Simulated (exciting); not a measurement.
# Ca2NF: the Ca L₂,₃ edge from the Bethe–Salpeter equation, part 2 of 3

Aim: the Ca L₂,₃ absorption edge of Ca2NF with the electron–hole interaction treated explicitly, and what each term of the kernel does.

exciting sodium; X-ray absorption, core-level Bethe-Salpeter equation, exchange and statically screened direct term, Tamm-Dancoff, all-electron LAPW+lo LDA, spinor conduction states.

So far. Step 3 (A richer basis for the empty states): Against the first ground state the total energy moves by -11 meV an atom and the gap by 0.00 eV.

## Step 4: Screening, kernels and BSE for Ca atom 1

The absorber has 3 N at 2.40 Å and 3 F at 2.63 Å (distorted octahedral, site symmetry 3m).

The input, input.xml:

```
<input>
  <title>Ca2NF</title>
  <structure speciespath="." autormt="false" epslat="1.0e-5">
    <crystal>
      <basevect>3.3481064063 1.9330301350 11.0010794904</basevect>
      <basevect>-3.3481064063 1.9330301350 11.0010794904</basevect>
      <basevect>0.0000000000 -3.8660602699 11.0010794904</basevect>
    </crystal>
    <species speciesfile="Ca.xml" rmt="2.464">
      <atom coord="0.7385980000 0.7385980000 0.7385980000"/>
      <atom coord="0.2614020000 0.2614020000 0.2614020000"/>
    </species>
    <species speciesfile="F.xml" rmt="2.300">
      <atom coord="0.5000000000 0.5000000000 0.5000000000"/>
    </species>
    <species speciesfile="N.xml" rmt="1.937">
      <atom coord="0.0000000000 0.0000000000 0.0000000000"/>
    </species>
  </structure>
  <groundstate do="skip" xctype="LDA_PW" ngridk="4 4 4" rgkmax="7" gmaxvr="14" nempty="8" swidth="0.001" maxscl="100" epsengy="1e-5">
    <spin spinorb="true"/>
  </groundstate>
  <xs xstype="BSE" ngridk="2 2 2" ngridq="2 2 2" vkloff="0.097 0.273 0.493" rgkmax="7" nempty="19" gqmax="4.5" lmaxapwwf="5" lmaxemat="3" broad="0.00919" tevout="true">
    <energywindow intv="11.552 12.643" points="356"/>
    <screening screentype="full" nempty="58"/>
    <BSE xas="true" xasspecies="1" xasatom="1" xasedge="L23" bsetype="singlet" nstlxas="1 30"/>
    <qpointset>
      <qpoint>0 0 0</qpoint>
    </qpointset>
    <plan>
      <doonly task="xsgeneigvec"/>
      <doonly task="writepmatxs"/>
      <doonly task="scrgeneigvec"/>
      <doonly task="scrwritepmat"/>
      <doonly task="screen"/>
      <doonly task="scrcoulint"/>
    </plan>
  </xs>
</input>
```

The input, input.xml for the exchange start (cutoff and plan only):

```
  gqmax="4.3"
  <plan>
    <doonly task="exccoulint"/>
  </plan>
```

The input, input.xml for the last start (plan only):

```
  <plan>
    <doonly task="bse"/>
  </plan>
```

Command:

```bash
OMP_NUM_THREADS=1 mpirun -n 8 exciting
OMP_NUM_THREADS=1 mpirun -n 8 exciting
OMP_NUM_THREADS=8 exciting
```

Numbers of over 12 decimals in the logs are rounded to 6 here.

The program printed:

```text
| EXCITING SODIUM started for task xsgeneigvec ( 301)                          =
One-shot GS runs for BSE calculations
One-shot GS runs for k+qmt/2 grids
Info(xsgeneigvec): Generating eigenvectors for Q-point      1
Info(xsgeneigvec): Generation of eigenvectors finished
| EXCITING SODIUM started for task writepmatxs ( 320)                          =
Info(writepmatxs): Momentum matrix elements finished
| EXCITING SODIUM started for task scrgeneigvec ( 401)                         =
One-shot GS runs for BSE calculations
One-shot GS runs for k+qmt/2 grids
Info(xsgeneigvec): Generating eigenvectors for Q-point      1
Using screening GS parameters.
Info(xsgeneigvec): Generation of eigenvectors finished
| EXCITING SODIUM started for task scrwritepmat ( 420)                         =
Info(writepmatxs): Momentum matrix elements finished
Info(scrwritepmat): Momentum matrix elements for screening finished
| EXCITING SODIUM started for task screen ( 430)                               =
Info(screenlauncher): Calculating screening for unshifted q-grid.
Info(screenlauncher): Number of q points:       4
Info(screenlauncher): lowest (partially)  unoccupied state:     33
Info(screenlauncher): highest (partially) occupied state  :     32
Info(screenlauncher): number of occupied states considered:   32
Info(screenlauncher): number of unoccupied states considered:  118
Warning(genparidxran): number of processors exceeds size of set
  parallelization type : q
  size of set	       :      4
  number of processors :      8
Info(screenlauncher): Starting loop over q-points
Info(screenlauncher): Screening for unshifted q-grid finished
Info(screenlauncher): Screening finished
| EXCITING SODIUM started for task scrcoulint ( 440)                           =
Info(scrcoulintlauncher): Setting up screened Coulomb interaction matrix W.
Info(scrcoulintlauncher): Using momentum transfer vectors from list :   1 to  1
Info(scrcoulintlauncher): Calculating screened Coulomb interaction matrix W
Info(scrcoulintlauncher): Momentum transfer list index: iqmt=  1
Info(scrcoulintlauncher): Momentum transfer: vqmtl=   0.000   0.000   0.000
Info(scrcoulintlauncher): Calculating RR block of W
Info(scrcoulint): Inspecting occupations...
Info(setranges_modxs): Number of non-reduced k-points:        8
Info(setranges_modxs): Number of states considered:       72
Info(setranges_modxs): Number of (partially) occupied states:       10
Info(setranges_modxs): Highest (partially) occupied states:       32
Info(setranges_modxs): Number of (partially) unoccupied states:       40
Info(setranges_modxs): Lowest (partially) unoccupied states:       33
Info(scrcoulint): Selecting transitions...
Info(select_transitions): Inspecting transitions in the  band interval:
  lowest occupied state:   5
  highest occupied state:  10
  lowest unoccupied state:  33
  highest unoccupied state:  62
  Opening gap with a scissor of:      0.000/H      0.000/eV
Info(select_transitions): Number of participating transitions:    1440
Info(scrcoulint): Size of file SCCLI will be about     0.017381 GB
Info(scrcoulint): Using q-grid
Info(scrcoulint): Number of reduced q-points:      4
Info(scrcoulint): Number of non-reduced q-points:      8
Warning(genparidxran): number of processors exceeds size of set
  parallelization type : q
  size of set	       :      4
  number of processors :      8
Info(scrcoulint): Calculating W(G1,G2,qr) fourier coefficients
Info(scrcoulint): Calculating W matrix elements
Info(scrcoulintlauncher): Screened coulomb interaction finished for iqmt=   1
| EXCITING SODIUM started for task exccoulint ( 441)                           =
Info(exccoulintlauncher): Setting up exchange interaction matrix V.
Info(exccoulintlauncher): Using momentum transfer vectors from list :   1 to  1
Info(exccoulintlauncher):Calculating exchange interaction matrix V
Info(exccoulintlauncher): Momentum transfer list index: iqmt=  1
Info(exccoulintlauncher): Momentum transfer: vqmtl=   0.000   0.000   0.000
Info(exccoulintlauncher): Calculating RR block of V
Info(exccoulint): Inspecting occupations...
Info(setranges_modxs): Number of non-reduced k-points:        8
Info(setranges_modxs): Number of states considered:       72
Info(setranges_modxs): Number of (partially) occupied states:       10
Info(setranges_modxs): Highest (partially) occupied states:       32
Info(setranges_modxs): Number of (partially) unoccupied states:       40
Info(setranges_modxs): Lowest (partially) unoccupied states:       33
Info(exccoulint): Selecting transitions...
Info(select_transitions): Inspecting transitions in the  band interval:
  lowest occupied state:   5
  highest occupied state:  10
  lowest unoccupied state:  33
  highest unoccupied state:  62
  Opening gap with a scissor of:      0.000/H      0.000/eV
Info(select_transitions): Number of participating transitions:    1440
Info(exccoulint): Size of file EXCLI will be about     0.017381 GB
Info(exccoulint): Generating plane wave matrix elements for momentum transfer iqmt=   1
  Timing (in seconds)	   :    1607.360
Info(exccoulint): Generating V matrix elements
Info(exccoulint): Zeroing Coulomb potential at G+qmt index:  1
Info(exccoulintlauncher): Exchange interaction finished for iqmt=   1
| EXCITING SODIUM started for task bse ( 445)                                  =
Info(bselauncher): Init time:    0.545059
Info(bselauncher): Setting up and diagonalizing BSE Hamiltonian.
Info(bselauncher): Using momentum transfer vectors from list :   1 to  1
Info(bselauncher): Distributing qmt-points over   1 processes.
Info(bselauncher): BSE type: singlet
Info(bselauncher): Momentum transfer list index: iqmt=  1
Info(bselauncher): Momentum transfer: vqmtl=   0.000   0.000   0.000
Info(bse): Inspecting occupations...
Info(setranges_modxs): Number of non-reduced k-points:        8
Info(setranges_modxs): Number of states considered:       72
Info(setranges_modxs): Number of (partially) occupied states:       10
Info(setranges_modxs): Highest (partially) occupied states:       32
Info(setranges_modxs): Number of (partially) unoccupied states:       40
Info(setranges_modxs): Lowest (partially) unoccupied states:       33
Info(select_transitions): Inspecting transitions in the  band interval:
  lowest occupied state:   5
  highest occupied state:  10
  lowest unoccupied state:  33
  highest unoccupied state:  62
  Opening gap with a scissor of:      0.000/H      0.000/eV
Info(select_transitions): Number of participating transitions:    1440
Info(bse): Selecting transitions...
Info(bse):bsegap (eV):   327.115177
Info(bse): Assembling BSE matrix
  RR/RA blocks of global BSE-Hamiltonian:
  Size of the Hamiltonian:    1440
  Number of k-points:       8
  Distributing matrix to   1 processes
  Local matrix shape   1440 x  1440
Info(bse): max local RAM needed for BSE matrices ~     0.030899 GB
Info(setup_bse_block): Setting up RR part of hamiltonian
Info(setup_bse_block): Singlet spin state
Info(bse): Diagonalizing RR Hamiltonian (TDA)
Info(bse): Invoking Lapack routine ZHEEVR
      1440 eigen solutions found in the interval:
         i1=       1 i2=    1440
Info(bse): Writing excition energies and oscillator strengths to text file.
Info(makespectrum_dist): Making spectrum using formula for coupling with time reversed AR basis.
Info(makespectrum_dist): Using formalism for vanishing momentum transfer.
Info(writederived): Writing quantities derived from the macroscopic dielectric function.
Info(bselauncher): Spectrum finished for iqmt=  1
Info(bselauncher): All done for BSE type singlet
```

Run time: 29 min. Hardware: 8 MPI ranks of Arm Neoverse V1, shared host.

WARNINGS.OUT says: Warning(modbse): BSE calculation of spin-unpolarized systems is experimental.

Wall time by task: xsgeneigvec 5.2 s, writepmatxs 4 s, scrgeneigvec 4.8 s, scrwritepmat 2.6 s, screen 97 s, scrcoulint 28 s, exccoulint 27 min, bse 1.8 s.

The Ca L₂,₃ spectrum of Ca atom 1 (energy from the Kohn–Sham onset, core level to the lowest empty state found on the meshes used, 326.35 eV; the ground-state mesh sets it, and the shifted mesh has its lowest transition 0.77 eV above it; Im ε scaled to the maximum of the singlet run; cut below the end of the band set):

```csv
E (eV),isotropic,ε ⊥ c,ε ∥ c
-4.25,0.01,0.01,0.01
-4.00,0.02,0.02,0.02
-3.75,0.02,0.02,0.02
-3.50,0.03,0.03,0.03
-3.25,0.04,0.04,0.04
-3.00,0.06,0.05,0.06
-2.75,0.09,0.09,0.10
-2.50,0.18,0.17,0.20
-2.25,0.30,0.28,0.34
-2.00,0.32,0.30,0.35
-1.75,0.32,0.32,0.34
-1.50,0.57,0.56,0.59
-1.25,0.99,1.01,0.95
-1.00,0.56,0.60,0.50
-0.75,0.24,0.25,0.22
-0.50,0.14,0.14,0.13
-0.25,0.10,0.10,0.10
0.00,0.09,0.09,0.09
0.25,0.10,0.10,0.10
0.50,0.12,0.13,0.12
0.75,0.13,0.13,0.13
1.00,0.17,0.16,0.18
1.25,0.29,0.27,0.33
1.50,0.43,0.41,0.47
1.75,0.37,0.36,0.38
2.00,0.45,0.45,0.46
2.25,0.77,0.78,0.73
2.50,0.57,0.61,0.50
2.75,0.29,0.31,0.27
3.00,0.19,0.20,0.18
3.25,0.14,0.14,0.13
3.50,0.11,0.12,0.11
3.75,0.11,0.11,0.10
4.00,0.11,0.11,0.10
4.25,0.11,0.11,0.11
4.50,0.09,0.09,0.10
4.75,0.08,0.08,0.08
5.00,0.08,0.08,0.07
5.25,0.07,0.07,0.07
5.50,0.07,0.07,0.07
5.75,0.07,0.07,0.07
6.00,0.06,0.05,0.06
6.25,0.05,0.05,0.05
6.50,0.05,0.05,0.05
6.75,0.05,0.05,0.05
7.00,0.04,0.04,0.04
7.25,0.04,0.04,0.04
7.50,0.04,0.04,0.04
7.75,0.04,0.04,0.04
8.00,0.04,0.04,0.04
8.25,0.03,0.03,0.03
8.50,0.03,0.03,0.03
8.75,0.03,0.03,0.03
9.00,0.03,0.03,0.03
9.25,0.03,0.03,0.03
9.50,0.03,0.03,0.03
9.75,0.04,0.04,0.04
10.00,0.03,0.04,0.03
10.25,0.03,0.03,0.03
10.50,0.03,0.03,0.03
```

Maxima (height): -2.1 eV (0.34), -1.2 eV (1.00), 1.5 eV (0.44) and 2.3 eV (0.78).

The Hamiltonian has 1440 rows. The lowest groups of eigenvalues and the brightest ones, on the scale above (the program counts from the shifted mesh's onset, 0.77 eV higher). Core spinors bring spin-forbidden partners, so dark means forbidden by spin or by symmetry, and the shifted mesh splits states that symmetry would keep together:

```
energy (eV)  states within 10 meV  relative strength
     -2.644                     1             0.0022
     -2.592                     1              0.012
     -2.582                     1             0.0091
     -2.554                     1             0.0074
     -2.537                     1              0.010
     -2.526                     1              0.011
     -2.287                     1              0.062
     -1.287                     1               0.87
     -1.246                     1               0.97
     -1.179                     1               1.00
      2.262                     1               0.53
      2.287                     1               0.62
      2.345                     1               0.34
      2.388                     2               0.25
```

## Step 5: Independent particles

input.xml, as its differences from that of step 4:

```diff
@@ -25,3 +25,3 @@
     <screening screentype="full" nempty="58"/>
-    <BSE xas="true" xasspecies="1" xasatom="1" xasedge="L23" bsetype="singlet" nstlxas="1 30"/>
+    <BSE xas="true" xasspecies="1" xasatom="1" xasedge="L23" bsetype="IP" nstlxas="1 30"/>
     <qpointset>
@@ -30,8 +30,3 @@
     <plan>
-      <doonly task="xsgeneigvec"/>
-      <doonly task="writepmatxs"/>
-      <doonly task="scrgeneigvec"/>
-      <doonly task="scrwritepmat"/>
-      <doonly task="screen"/>
-      <doonly task="scrcoulint"/>
+      <doonly task="bse"/>
     </plan>
```

Command:

```bash
OMP_NUM_THREADS=8 exciting
```

The program printed:

```text
| EXCITING SODIUM started for task bse ( 445)                                  =
Info(bselauncher): Init time:    0.542925
Info(bselauncher): Setting up and diagonalizing BSE Hamiltonian.
Info(bselauncher): Using momentum transfer vectors from list :   1 to  1
Info(bselauncher): Distributing qmt-points over   1 processes.
Info(bselauncher): BSE type: IP
Info(bselauncher): Momentum transfer list index: iqmt=  1
Info(bselauncher): Momentum transfer: vqmtl=   0.000   0.000   0.000
Info(bse): Inspecting occupations...
Info(setranges_modxs): Number of non-reduced k-points:        8
[...]
highest unoccupied state:  62
  Opening gap with a scissor of:      0.000/H      0.000/eV
Info(select_transitions): Number of participating transitions:    1440
Info(bse): Selecting transitions...
Info(bse):bsegap (eV):   327.115177
Info(bse): IP requested, nothing much to do
Info(bse): Writing excition energies and oscillator strengths to text file.
Info(makespectrum_dist): Making spectrum using formula for coupling with time reversed AR basis.
Info(makespectrum_dist): Using formalism for vanishing momentum transfer.
Info(writederived): Writing quantities derived from the macroscopic dielectric function.
Info(bselauncher): Spectrum finished for iqmt=  1
Info(bselauncher): All done for BSE type IP
```

The job ended after 1.5 s (8 threads).

Maxima (height): 2.4 eV (0.11), 4.9 eV (0.35), 5.8 eV (0.49), 8.6 eV (0.23) and 9.5 eV (0.26). The spectrum differs from the singlet run by 110 % r.m.s. Moving the earlier curve by +7.1 eV leaves 53 %. The highest maximum lies at 5.8 eV (0.49), against -1.2 eV (1.00).

## Step 6: Exchange alone

input.xml, as its differences from that of step 5:

```diff
@@ -25,3 +25,3 @@
     <screening screentype="full" nempty="58"/>
-    <BSE xas="true" xasspecies="1" xasatom="1" xasedge="L23" bsetype="IP" nstlxas="1 30"/>
+    <BSE xas="true" xasspecies="1" xasatom="1" xasedge="L23" bsetype="RPA" nstlxas="1 30"/>
     <qpointset>
```

Command:

```bash
OMP_NUM_THREADS=8 exciting
```

The program printed:

```text
| EXCITING SODIUM started for task bse ( 445)                                  =
Info(bselauncher): Init time:    0.548035
Info(bselauncher): Setting up and diagonalizing BSE Hamiltonian.
Info(bselauncher): Using momentum transfer vectors from list :   1 to  1
Info(bselauncher): Distributing qmt-points over   1 processes.
Info(bselauncher): BSE type: RPA
Info(bselauncher): Momentum transfer list index: iqmt=  1
Info(bselauncher): Momentum transfer: vqmtl=   0.000   0.000   0.000
Info(bse): Inspecting occupations...
Info(setranges_modxs): Number of non-reduced k-points:        8
[...]
Info(setup_bse_block): Setting up RR part of hamiltonian
Info(setup_bse_block): Using RPA approximation
Info(bse): Diagonalizing RR Hamiltonian (TDA)
Info(bse): Invoking Lapack routine ZHEEVR
      1440 eigen solutions found in the interval:
         i1=       1 i2=    1440
Info(bse): Writing excition energies and oscillator strengths to text file.
Info(makespectrum_dist): Making spectrum using formula for coupling with time reversed AR basis.
Info(makespectrum_dist): Using formalism for vanishing momentum transfer.
Info(writederived): Writing quantities derived from the macroscopic dielectric function.
Info(bselauncher): Spectrum finished for iqmt=  1
Info(bselauncher): All done for BSE type RPA
```

Run time: 3 s. Hardware: 8 threads.

Maxima (height): 6.1 eV (0.33), 6.8 eV (0.38), 8.7 eV (0.25), 9.8 eV (0.35) and 10.3 eV (0.36); 2 lower ones aren't listed. Against the independent-particle run the r.m.s. difference is 43 %. The highest maximum lies at 6.8 eV (0.38), against 5.8 eV (0.49).

## Step 7: Direct term alone

input.xml, as its differences from that of step 6:

```diff
@@ -25,3 +25,3 @@
     <screening screentype="full" nempty="58"/>
-    <BSE xas="true" xasspecies="1" xasatom="1" xasedge="L23" bsetype="RPA" nstlxas="1 30"/>
+    <BSE xas="true" xasspecies="1" xasatom="1" xasedge="L23" bsetype="triplet" nstlxas="1 30"/>
     <qpointset>
```

Command:

```bash
OMP_NUM_THREADS=8 exciting
```

The program printed:

```text
| EXCITING SODIUM started for task bse ( 445)                                  =
Info(bselauncher): Init time:    0.550335
Info(bselauncher): Setting up and diagonalizing BSE Hamiltonian.
Info(bselauncher): Using momentum transfer vectors from list :   1 to  1
Info(bselauncher): Distributing qmt-points over   1 processes.
Info(bselauncher): BSE type: triplet
Info(bselauncher): Momentum transfer list index: iqmt=  1
Info(bselauncher): Momentum transfer: vqmtl=   0.000   0.000   0.000
Info(bse): Inspecting occupations...
[...]
Info(setup_bse_block): Setting up RR part of hamiltonian
Info(setup_bse_block): Triplet spin state
Info(bse): Diagonalizing RR Hamiltonian (TDA)
Info(bse): Invoking Lapack routine ZHEEVR
      1440 eigen solutions found in the interval:
         i1=       1 i2=    1440
Info(bse): Writing excition energies and oscillator strengths to text file.
Info(makespectrum_dist): Making spectrum using formula for coupling with time reversed AR basis.
Info(makespectrum_dist): Using formalism for vanishing momentum transfer.
Info(writederived): Writing quantities derived from the macroscopic dielectric function.
Info(bselauncher): Spectrum finished for iqmt=  1
Info(bselauncher): All done for BSE type triplet
```

Elapsed: 3 s, on 8 threads.

Maxima (height): -2.5 eV (1.04), -1.7 eV (0.76), 1.3 eV (0.47) and 2.0 eV (0.39). Against the singlet run the r.m.s. difference is 89 %. The highest maximum lies at -2.5 eV (1.04), against -1.2 eV (1.00).

(Part 2 of 3 ends here.)

[Banner, clock and machine lines of the logs are left out without a mark of their own.]

[Logs are printed without paths, hosts, clocks, repeated set-up lines and the standing remarks that a program may print on its own settings, such as how far it seeks lower states.]

[Hosts, paths, dates, database ids (printed as entryN), source tags and the programs' standing remarks are cut or masked in the printed files.]
